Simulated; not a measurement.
**Charge state −1 of F_i (4-fold void) in YF3 (Pnma)**

One charge state (−1) of a self-interstitial in YF3 (Pnma), run in a cell of 64 host atoms with 1 F put in.

Program: an electronic-structure code. Level of theory: plane-wave PAW DFT, PBEsol; relaxation and single points of a defect supercell at fixed charge in a uniform background. Results are calculated unless marked as measured.

### Step 1. The starting structure

The cell holds 65 atoms: 16 Y and 49 F. Its edges and angles: a = 9.320 Å, b = 9.320 Å, c = 8.738 Å, α = 90.0°, β = 90.0°, γ = 85.6°. It derives from YF3 (space group Pnma). Nearest the centre at fractional (0.287, 0.217, 0.002): F65 at 0.00 Å, F9 at 1.80 Å, F43 at 1.81 Å, F53 at 1.81 Å, F19 at 1.82 Å, F63 at 2.27 Å, Y7 at 2.59 Å, Y37 at 2.59 Å. The cell carries charge −1.

Coordinates:

```xyz
65
Lattice="6.3310 6.8394 0.0000 -6.3310 6.8394 0.0000 0.0000 0.0000 8.7381" Properties=species:S:1:pos:R:3 pbc="T T T"
Y    -2.3368    5.1295    4.1010
Y     3.9943    5.1295    4.1010
Y    -0.8287    1.7098    1.9165
Y    -0.8287    8.5492    1.9165
Y     0.8287    5.1295    2.4525
Y     0.8287   11.9689    2.4525
Y    -3.9943    8.5492    0.2680
Y     2.3368    8.5492    0.2680
F     1.0450    2.9878    1.6515
F     1.0450    9.8272    1.6515
F     2.1205    3.8515    3.8360
F     2.1205   10.6909    3.8360
F    -2.1205    7.2712    0.5330
F     4.2105    7.2712    0.5330
F    -1.0450    6.4075    2.7175
F     5.2860    6.4075    2.7175
F    -3.0192    8.5492    2.5753
F     3.3118    8.5492    2.5753
F    -0.1463    5.1295    0.3908
F    -0.1463   11.9689    0.3908
F     0.1463    1.7098    3.9782
F     0.1463    8.5492    3.9782
F    -3.3118    5.1295    1.7937
F     3.0192    5.1295    1.7937
F    -5.2860    7.2712    1.6515
F     1.0450    7.2712    1.6515
F    -4.2105    6.4075    3.8360
F     2.1205    6.4075    3.8360
F    -2.1205    2.9878    0.5330
F    -2.1205    9.8272    0.5330
F    -1.0450    3.8515    2.7175
F    -1.0450   10.6909    2.7175
Y    -2.3368    5.1295    8.4700
Y     3.9943    5.1295    8.4700
Y    -0.8287    1.7098    6.2855
Y    -0.8287    8.5492    6.2855
Y     0.8287    5.1295    6.8216
Y     0.8287   11.9689    6.8216
Y    -3.9943    8.5492    4.6370
Y     2.3368    8.5492    4.6370
F     1.0450    2.9878    6.0206
F     1.0450    9.8272    6.0206
F     2.1205    3.8515    8.2051
F     2.1205   10.6909    8.2051
F    -2.1205    7.2712    4.9020
F     4.2105    7.2712    4.9020
F    -1.0450    6.4075    7.0865
F     5.2860    6.4075    7.0865
F    -3.0192    8.5492    6.9444
F     3.3118    8.5492    6.9444
F    -0.1463    5.1295    4.7598
F    -0.1463   11.9689    4.7598
F     0.1463    1.7098    8.3472
F     0.1463    8.5492    8.3472
F    -3.3118    5.1295    6.1627
F     3.0192    5.1295    6.1627
F    -5.2860    7.2712    6.0206
F     1.0450    7.2712    6.0206
F    -4.2105    6.4075    8.2051
F     2.1205    6.4075    8.2051
F    -2.1205    2.9878    4.9020
F    -2.1205    9.8272    4.9020
F    -1.0450    3.8515    7.0865
F    -1.0450   10.6909    7.0865
F     0.4424    3.4526    0.0151
```

Screening for the image-charge correction: ε∞ = (2.82, 2.74, 2.68), ε0 = (10.04, 9.91, 15.72), from a response run on this crystal (DFPT, PBEsol) at that run's own cell.

The cell's shortest repeat is 8.7 Å.

### Step 2. Relaxation, PBEsol

Each atom starts 0.05 Å or so off its site in a random direction. Forces are taken at one point at (¼, ¼, ¼). The cell holds 1 electron more than the neutral one, with a uniform background that keeps it neutral on the whole.

Input file qm1.relax/input.yaml:

```yaml
crystal:
  lattice:
    - [6.33103595, 6.83936158, 0.0]
    - [-6.33103595, 6.83936158, 0.0]
    - [0.0, 0.0, 4.36903083]
  atoms:
    - { symbol: "Y", position: [0.19045052, 0.55954948, 0.93865484] }
    - { symbol: "Y", position: [0.69045052, 0.05954948, 0.93865484] }
    - { symbol: "Y", position: [0.05954948, 0.19045052, 0.43865484] }
    - { symbol: "Y", position: [0.55954948, 0.69045052, 0.43865484] }
    - { symbol: "Y", position: [0.44045052, 0.30954948, 0.56134516] }
    - { symbol: "Y", position: [0.94045052, 0.80954948, 0.56134516] }
    - { symbol: "Y", position: [0.30954948, 0.94045052, 0.06134516] }
    - { symbol: "Y", position: [0.80954948, 0.44045052, 0.06134516] }
    - { symbol: F, position: [0.30095837, 0.13589913, 0.3780092] }
    - { symbol: F, position: [0.80095837, 0.63589913, 0.3780092] }
    - { symbol: F, position: [0.44904163, 0.11410087, 0.8780092] }
    - { symbol: F, position: [0.94904163, 0.61410087, 0.8780092] }
    - { symbol: F, position: [0.36410087, 0.69904163, 0.1219908] }
    - { symbol: F, position: [0.86410087, 0.19904163, 0.1219908] }
    - { symbol: F, position: [0.38589913, 0.55095837, 0.6219908] }
    - { symbol: F, position: [0.88589913, 0.05095837, 0.6219908] }
    - { symbol: F, position: [0.38655222, 0.86344778, 0.58945129] }
    - { symbol: F, position: [0.88655222, 0.36344778, 0.58945129] }
    - { symbol: F, position: [0.36344778, 0.38655222, 0.08945129] }
    - { symbol: F, position: [0.86344778, 0.88655222, 0.08945129] }
    - { symbol: F, position: [0.13655222, 0.11344778, 0.91054871] }
    - { symbol: F, position: [0.63655222, 0.61344778, 0.91054871] }
    - { symbol: F, position: [0.11344778, 0.63655222, 0.41054871] }
    - { symbol: F, position: [0.61344778, 0.13655222, 0.41054871] }
    - { symbol: F, position: [0.11410087, 0.94904163, 0.3780092] }
    - { symbol: F, position: [0.61410087, 0.44904163, 0.3780092] }
    - { symbol: F, position: [0.13589913, 0.80095837, 0.8780092] }
    - { symbol: F, position: [0.63589913, 0.30095837, 0.8780092] }
    - { symbol: F, position: [0.05095837, 0.38589913, 0.1219908] }
    - { symbol: F, position: [0.55095837, 0.88589913, 0.1219908] }
    - { symbol: F, position: [0.19904163, 0.36410087, 0.6219908] }
    - { symbol: F, position: [0.69904163, 0.86410087, 0.6219908] }
  supercell: [1, 1, 2]
  defects:
    - { interstitial: { symbol: F, position: [0.287349, 0.217469, 0.00173] } }
total_charge: -1
basis:
  ecutwfc: 420
  xc_grid: 2
hamiltonian:
  xc: pbesol
kpoints:
  mp_grid: { grid: [1, 1, 1], shift: [0.25, 0.25, 0.25] }
scf:
  occupations: { method: fixed }
  max_iter: 60
output:
  forces: true
  charged_corrections: { epsilon: [2.82, 2.74, 2.68], static_epsilon: [10.04, 9.91, 15.72] }
relax:
  f_tol: 0.02
  max_steps: 80
  random_displacement: { amplitude: 0.05, seed: 9635 }
checkpoint:
  write: "../qm1.relax.run"
  compress: false
  write_wavefunctions: true
  write_every: 100000
```

Run with:

```sh
$ dft run input.yaml --threads 4 --pin off --max-ram 7536MiB --backend cpu --events-out ev --progress --plain --runs-dir out
```

Numbers of over 12 decimals in the logs are rounded to 6 here.

Log:

```text
[... repeated set-up lines and file paths are left out, and long positions are rounded to six places ...]
Engine: dft, x86_64-unknown-linux-gnu
Pseudopotentials: kind: paw
Pseudopotential: Y, paw, valence charge 11, recommended cutoff 420 eV (normal), Y.paw
Pseudopotential: F, paw, valence charge 7, recommended cutoff 420 eV (normal), F.paw
Functional definition: PBEsol
  exchange = pbesol_x
  correlation = pbesol_c
Crystal: 65 atoms, lattice volume = 756.720 Å³
Basis set: ecut = 420 eV, 14795 PW (Γ), exchange–correlation on 128×128×120 points (8 copies of the dense FFT grid, shifted against one another)
Bands: 325, of which v1, the nominal top of the filled ones, is band 260 counted from 1 (259 counted from 0)
Symmetry: 1 space group operations
k-points: 1
Non-local potential: Y, projectors of the file, l = 0: 3, l = 1: 2, l = 2: 2, l = 3: 1
Non-local potential: F, projectors of the file, l = 0: 2, l = 1: 2, l = 2: 1
PAW form: soft (Blöchl's): semilocal exchange-correlation on the pseudo side does not see the compensation charge
PAW frozen core: Y, regenerated for the run's functional, and the local potential with it (the file was generated under x = pbe(κ = 0.804, μ = 0.219515), c = pbe(β = 0.066725))
PAW frozen core: F, regenerated for the run's functional, and the local potential with it (the file was generated under x = pbe(κ = 0.804, μ = 0.219515), c = pbe(β = 0.066725))
PAW one-centre angular grid: Y, 590 points (default); XC on 64 Gauss nodes
PAW one-centre angular grid: F, 110 points (default); XC on 64 Gauss nodes
Initial density: superposition of atomic densities (neutral atoms scaled as one to the charged cell's electrons: chi_scale 0, normalization atom), corrected by the library's trained network
Initial wavefunctions: pseudopotential atomic-orbital guess
Functional: x = pbesol(κ = 0.804, μ = 0.123457), c = pbesol(β = 0.046)
SCF iter   1: F=—  HF=-100057.104684 eV  |F-HF|=—  |Δ(HF+E_count)|=         —  Δρ=2.63e-2  dr2=3.93e0  ethr=1.77e-3  ⟨swp⟩=4.0  Hψ=902  notcnv=0  defer=61
preconditioner: auto → Resta (q_TF=auto, 2.563 Å⁻¹)  ε∞=3.9  [insulator: Δε(μ)=3.640 eV  Ē_g=17.442 eV  n_scr=218 (ndim 8)  ℏωp=29.8 eV  f_vac=0.033  ε∞_Penn≈3.9]
SCF iter   2: F=—  HF=-100056.025937 eV  |F-HF|=—  |Δ(HF+E_count)|=    1.08e0  Δρ=7.69e-3  dr2=2.56e-1  ethr=7.56e-4  ⟨swp⟩=2.0  Hψ=503  notcnv=0  defer=57
SCF iter   3: F=—  HF=-100055.970631 eV  |F-HF|=—  |Δ(HF+E_count)|=   5.53e-2  Δρ=3.18e-3  dr2=9.79e-2  ethr=4.92e-5  ⟨swp⟩=2.0  Hψ=497  notcnv=0  defer=63
SCF iter   4: F=—  HF=-100055.954631 eV  |F-HF|=—  |Δ(HF+E_count)|=   1.60e-2  Δρ=3.30e-3  dr2=4.71e-2  ethr=1.88e-5  ⟨swp⟩=3.0  Hψ=426  notcnv=0  defer=63
SCF iter   5: F=—  HF=-100055.941940 eV  |F-HF|=—  |Δ(HF+E_count)|=   1.27e-2  Δρ=6.93e-4  dr2=3.16e-3  ethr=9.06e-6  ⟨swp⟩=3.0  Hψ=498  notcnv=0  defer=63
SCF iter   6: F=—  HF=-100055.942738 eV  |F-HF|=—  |Δ(HF+E_count)|=   7.98e-4  Δρ=1.11e-4  dr2=9.90e-5  ethr=6.07e-7  ⟨swp⟩=3.0  Hψ=466  notcnv=0  defer=63
SCF iter   7: F=—  HF=-100055.942744 eV  |F-HF|=—  |Δ(HF+E_count)|=   5.66e-6  Δρ=6.73e-5  dr2=2.23e-5  ethr=1.90e-8  ⟨swp⟩=2.0  Hψ=492  notcnv=0  defer=63
SCF iter   8: F=-100055.942742 eV  HF=-100055.942742 eV  |F-HF|=1.65e-8  |Δ(HF+E_count)|=   2.15e-6  Δρ=1.54e-5  dr2=1.76e-6  ethr=1.92e-9  ⟨swp⟩=4.0  Hψ=874  notcnv=0
SCF 1 converged in 8 iterations: F = -100055.942742 eV  dr2 = 1.76e-6
  greatest PAW one-centre occupation: 0.993 electrons in one spin orbital (limit 2), on the Y atom at site 38 (counted from 0), in its partial waves of l = 0
relax step   1: F+E_penalty+E_count = -100055.94274170 eV  Δ(F+E_penalty+E_count) = +0.000e0 eV  max|allowed force component| = 8.041e0 eV/Å  Δτ_max = 0.0000 Å  (8 SCF iters, dr2 threshold 1.00e-5 eV, accepted)
[... the SCF cycles and remarks between the steps are left out from here to the last step ...]
relax step   2: F+E_penalty+E_count = -100060.65262420 eV  Δ(F+E_penalty+E_count) = -4.710e0 eV  max|allowed force component| = 3.025e0 eV/Å  Δτ_max = 0.1941 Å  (6 SCF iters, dr2 threshold 1.00e-4 eV, accepted)
relax step   3: F+E_penalty+E_count = -100062.42677691 eV  Δ(F+E_penalty+E_count) = -1.774e0 eV  max|allowed force component| = 6.158e-1 eV/Å  Δτ_max = 0.1954 Å  (6 SCF iters, dr2 threshold 1.00e-4 eV, accepted)
relax step   4: F+E_penalty+E_count = -100062.80249987 eV  Δ(F+E_penalty+E_count) = -3.757e-1 eV  max|allowed force component| = 2.080e-1 eV/Å  Δτ_max = 0.2000 Å  (6 SCF iters, dr2 threshold 2.37e-5 eV, accepted)
relax step   5: F+E_penalty+E_count = -100062.91906278 eV  Δ(F+E_penalty+E_count) = -1.166e-1 eV  max|allowed force component| = 7.821e-2 eV/Å  Δτ_max = 0.2000 Å  (7 SCF iters, dr2 threshold 2.71e-6 eV, accepted)
relax step   6: F+E_penalty+E_count = -100062.94184372 eV  Δ(F+E_penalty+E_count) = -2.278e-2 eV  max|allowed force component| = 8.022e-2 eV/Å  Δτ_max = 0.2000 Å  (7 SCF iters, dr2 threshold 6.98e-7 eV, accepted)
relax step   7: F+E_penalty+E_count = -100062.95433258 eV  Δ(F+E_penalty+E_count) = -1.249e-2 eV  max|allowed force component| = 1.987e-1 eV/Å  Δτ_max = 0.1942 Å  (7 SCF iters, dr2 threshold 9.09e-7 eV, accepted)
relax step   8: F+E_penalty+E_count = -100062.96515438 eV  Δ(F+E_penalty+E_count) = -1.082e-2 eV  max|allowed force component| = 2.735e-1 eV/Å  Δτ_max = 0.1448 Å  (5 SCF iters, dr2 threshold 3.95e-5 eV, accepted)
relax step   9: F+E_penalty+E_count = -100063.02652911 eV  Δ(F+E_penalty+E_count) = -6.137e-2 eV  max|allowed force component| = 1.733e-1 eV/Å  Δτ_max = 0.2000 Å  (5 SCF iters, dr2 threshold 7.48e-5 eV, accepted)
relax step  10: F+E_penalty+E_count = -100063.08721043 eV  Δ(F+E_penalty+E_count) = -6.068e-2 eV  max|allowed force component| = 1.199e-1 eV/Å  Δτ_max = 0.1978 Å  (6 SCF iters, dr2 threshold 1.21e-5 eV, accepted)
relax step  11: F+E_penalty+E_count = -100063.12364611 eV  Δ(F+E_penalty+E_count) = -3.644e-2 eV  max|allowed force component| = 2.540e-1 eV/Å  Δτ_max = 0.1951 Å  (6 SCF iters, dr2 threshold 5.77e-6 eV, accepted)
relax step  12: F+E_penalty+E_count = -100063.17384750 eV  Δ(F+E_penalty+E_count) = -5.020e-2 eV  max|allowed force component| = 7.477e-2 eV/Å  Δτ_max = 0.2000 Å  (6 SCF iters, dr2 threshold 3.09e-5 eV, accepted)
relax step  13: F+E_penalty+E_count = -100063.20220917 eV  Δ(F+E_penalty+E_count) = -2.836e-2 eV  max|allowed force component| = 1.515e-1 eV/Å  Δτ_max = 0.2000 Å  (7 SCF iters, dr2 threshold 4.84e-7 eV, accepted)
relax step  14: F+E_penalty+E_count = -100063.24842450 eV  Δ(F+E_penalty+E_count) = -4.622e-2 eV  max|allowed force component| = 1.706e-1 eV/Å  Δτ_max = 0.1950 Å  (7 SCF iters, dr2 threshold 1.99e-6 eV, accepted)
relax step  15: F+E_penalty+E_count = -100063.28257566 eV  Δ(F+E_penalty+E_count) = -3.415e-2 eV  max|allowed force component| = 3.405e-1 eV/Å  Δτ_max = 0.1922 Å  (5 SCF iters, dr2 threshold 2.91e-5 eV, accepted)
relax step  16: F+E_penalty+E_count = -100063.34011113 eV  Δ(F+E_penalty+E_count) = -5.754e-2 eV  max|allowed force component| = 5.773e-2 eV/Å  Δτ_max = 0.2000 Å  (5 SCF iters, dr2 threshold 1.00e-4 eV, accepted)
relax step  17: F+E_penalty+E_count = -100063.34011609 eV  Δ(F+E_penalty+E_count) = -4.957e-6 eV  max|allowed force component| = 5.778e-2 eV/Å  Δτ_max = 0.0000 Å  (4 SCF iters, accepted)
relax step  18: F+E_penalty+E_count = -100063.36290265 eV  Δ(F+E_penalty+E_count) = -2.279e-2 eV  max|allowed force component| = 2.247e-2 eV/Å  Δτ_max = 0.2000 Å  (8 SCF iters, accepted)
relax step  19: F+E_penalty+E_count = -100063.36307623 eV  Δ(F+E_penalty+E_count) = -1.736e-4 eV  max|allowed force component| = 6.361e-2 eV/Å  Δτ_max = 0.0470 Å  (7 SCF iters, accepted)
relax step  20: F+E_penalty+E_count = -100063.36396706 eV  Δ(F+E_penalty+E_count) = -8.908e-4 eV  max|allowed force component| = 4.916e-3 eV/Å  Δτ_max = 0.0111 Å  (5 SCF iters, dr2 threshold 6.12e-7 eV, accepted)
iter 1 solved again at ethr=2.72e-11 eV; its pass at ethr=3.10e-3 eV (dr2=1.41e-7 eV) is discarded
SCF iter   1: F=—  HF=-100063.364047 eV  |F-HF|=—  |Δ(HF+E_count)|=         —  Δρ=5.50e-6  dr2=1.42e-7  ethr=2.72e-11  ⟨swp⟩=2.0  Hψ=1013  notcnv=0  defer=57
SCF iter   2: F=-100063.363967 eV  HF=-100063.363967 eV  |F-HF|=1.87e-8  |Δ(HF+E_count)|=   7.99e-5  Δρ=2.99e-6  dr2=5.73e-8  ethr=1.92e-11  ⟨swp⟩=2.0  Hψ=1247  notcnv=0
SCF 21 converged in 2 iterations: F = -100063.363967 eV  dr2 = 5.73e-8
relax step  21: F+E_penalty+E_count = -100063.36396707 eV  Δ(F+E_penalty+E_count) = -1.497e-8 eV  max|allowed force component| = 4.896e-3 eV/Å  Δτ_max = 0.0000 Å  (2 SCF iters, accepted)
NSCF: frozen V_eff on 1 k-points
the band table was solved once a step of the walk had ended and its energy, with any forces and stress, was formed, with the checks that follow a solve (1348 applications of the Hamiltonian). They found nothing against the state; [...]
SCF converged after 2 iterations
Free energy (F): -100063.363967 eV
Harris-Foulkes:  -100063.363967 eV  (|F-HF|=1.87e-8)
Internal energy: -100063.363967 eV  (E = F + TS)
E sigma→0 (E₀):  -100063.363967 eV
Fermi energy:    6.435228 eV
--- Per-component energies (eV) ---
  E_band       = -2496.281814
  E_kinetic    = 15039.098533
  E_local      = -32974.335420  (includes V_loc(G=0)·N_el)
  E_nonlocal   = 4434.680412
  E_hartree    = 11654.980822
  E_xc         = -6644.596334
  E_vxc        = -8199.223169  (∫ρ·V_xc dr)
  E_paw        = -53871.018854  (= ΣΔE_a)
  E_vpaw       = -4106.564267  (= ΣTr[D̂ρ^β])
  E_aug_tail   = 0.100388  (compensation charges beyond the density's cutoff)
  E_ewald      = -37706.733568
  E_core_change = 4.460054  (= ΣΔE_core)
  E_smearing   = -0.000000  (= −TS)
  E_closure    = 0.000000  (closes the sum)
  E_deformation_potential = -17.062804  (in the stress; not in F)
  Σ components = -100063.363967   (vs F -100063.363967, Δ=0.00e0)
--- Forces (eV/Å), atoms counted from 1 ---
  atom   1  Y     -0.00339719     0.00213127    -0.00105018
  atom   2  Y      0.00280629    -0.00228039    -0.00175335
  [... 4 atoms left out ...]
  atom   7  Y      0.00283027    -0.00123477    -0.00093289
  [... 1 atom left out ...]
  atom   9  F     -0.00115144     0.00101810    -0.00007988
  [... 9 atoms left out ...]
  atom  19  F      0.00056901    -0.00045495     0.00336548
  [... 9 atoms left out ...]
  atom  29  F      0.00061670    -0.00091618     0.00035401
  [... 7 atoms left out ...]
  atom  37  Y      0.00281796     0.00093201     0.00467832
  [... 3 atoms left out ...]
  atom  41  F      0.00014328    -0.00012551     0.00078902
  [... 1 atom left out ...]
  atom  43  F     -0.00078962     0.00076001    -0.00107802
  [... 9 atoms left out ...]
  atom  53  F     -0.00048252     0.00100357    -0.00092247
  [... 9 atoms left out ...]
  atom  63  F      0.00135268    -0.00084602    -0.00024950
  [... 1 atom left out ...]
  atom  65  F     -0.00099085     0.00027417     0.00056024
  max |Σ_I F_I| component: 7.13e-5 eV/Å
--- Charged-cell corrections in eV (Makov–Payne, q = -1.000 e, ε = [10.040, 9.910, 15.720]) ---
  F (periodic)     = -100063.363967  (uncorrected; the corrections below are reported, never added to it)
  E_corr1          = +0.187644  (monopole, q²α_M/2ε̄L, of the cell on which ε is isotropic)
  F Makov-Payne    = -100063.176323  (F + E_corr1; no measured alignment; for a localised charge, not one spread in a band: unchecked)
  no potential alignment in this run, which stands beside a crystal: run the host's input off dft write-host-input, and read the two finished runs by dft place-levels (neither reads a slab, a wire or a sheet, whose cell leaves a vacuum)
--- Band table (eV) ---
  k-point 0: bands = ["-32.9385", "-32.9313", "-32.9007", "-32.8904", [... 317 left out ...] "15.7425", "15.7699", "15.7890", "15.8411"]
--- Relaxed structure (21 steps of the walk, 21 accepted, 0 SCFs on fresh bases) ---
  F+E_penalty+E_count = -100063.36396707 eV   max|allowed force component| = 4.896e-3 eV/Å
  atoms:
    - { symbol: Y, position: [0.189774, 0.556105, 0.468365] }
    - { symbol: Y, position: [0.687261, 0.058649, 0.466561] }
    [... 4 atoms left out ...]
    - { symbol: Y, position: [0.304465, 0.937147, 0.026035] }
    [... 1 atom left out ...]
    - { symbol: F, position: [0.296854, 0.131111, 0.181568] }
    [... 9 atoms left out ...]
    - { symbol: F, position: [0.319888, 0.426156, 0.084856] }
    [... 9 atoms left out ...]
    - { symbol: F, position: [0.043269, 0.388958, 0.062442] }
    [... 7 atoms left out ...]
    - { symbol: Y, position: [0.443516, 0.302366, 0.780377] }
    [... 3 atoms left out ...]
    - { symbol: F, position: [0.291458, 0.138922, 0.678318] }
    [... 1 atom left out ...]
    - { symbol: F, position: [0.446398, 0.066438, 0.888618] }
    [... 9 atoms left out ...]
    - { symbol: F, position: [0.130465, 0.113108, 0.953893] }
    [... 9 atoms left out ...]
    - { symbol: F, position: [0.202943, 0.357914, 0.820178] }
    [... 1 atom left out ...]
    - { symbol: F, position: [0.495980, 0.249569, 0.037347] }
```

Wall time 2.7 min (4 threads of AMD EPYC 7R13 (Zen 3), shared host); peak memory 1.7 GiB.

Step by step:

```tsv
step	energy less that of the first step (eV)	largest force component (eV/Å)
1	0.0000	8.0406
2	-4.7099	3.0247
3	-6.4840	0.6158
4	-6.8598	0.2081
5	-6.9763	0.0782
6	-6.9991	0.0802
7	-7.0116	0.1987
8	-7.0224	0.2735
9	-7.0838	0.1733
10	-7.1445	0.1199
11	-7.1809	0.2540
12	-7.2311	0.0748
13	-7.2595	0.1515
14	-7.3057	0.1706
15	-7.3398	0.3405
16	-7.3974	0.0577
17	-7.3974	0.0578
18	-7.4202	0.0225
19	-7.4203	0.0636
20	-7.4212	0.0049
21	-7.4212	0.0049
```

The atoms that moved most (Å, from the sites as typed, ahead of the random displacement, the mean shift of all atoms taken out):

```tsv
atom	dx	dy	dz	length
F65	1.119	1.649	0.309	2.016
F19	-0.525	-0.025	0.349	0.631
F43	0.286	-0.342	-0.442	0.628
F60	0.284	0.290	-0.439	0.598
F24	0.235	-0.025	0.173	0.293
F49	0.011	-0.270	-0.041	0.274
F50	0.010	0.217	-0.041	0.221
F56	-0.064	-0.024	-0.158	0.172
```

The largest force component ends at 0.0049 eV/Å, within the tolerance of 0.02 eV/Å. The energy fell by 7.42 eV, counted from the randomly displaced start.

Neighbours of F65 at the end:

```tsv
atom	distance (Å)
Y5	2.157
F43	2.222
F60	2.222
F19	2.271
Y37	2.342
F24	2.359
Y34	2.382
F9	2.563
F26	2.566
```

(Part 1 of 2 ends here.)

[Logs are printed without paths, hosts, clocks, repeated set-up lines and the standing remarks that a program may print on its own settings, such as how far it seeks lower states.]

[Hosts, paths, dates, database ids (printed as entryN), source tags and the programs' standing remarks are cut or masked in the printed files.]

[A defect's name tells the site on which it was built; relaxed atoms can leave that site.]

[For some hosts the program warned that the k-mesh of the response run may be too coarse for force constants and the static dielectric constant; such warnings are not shown here.]
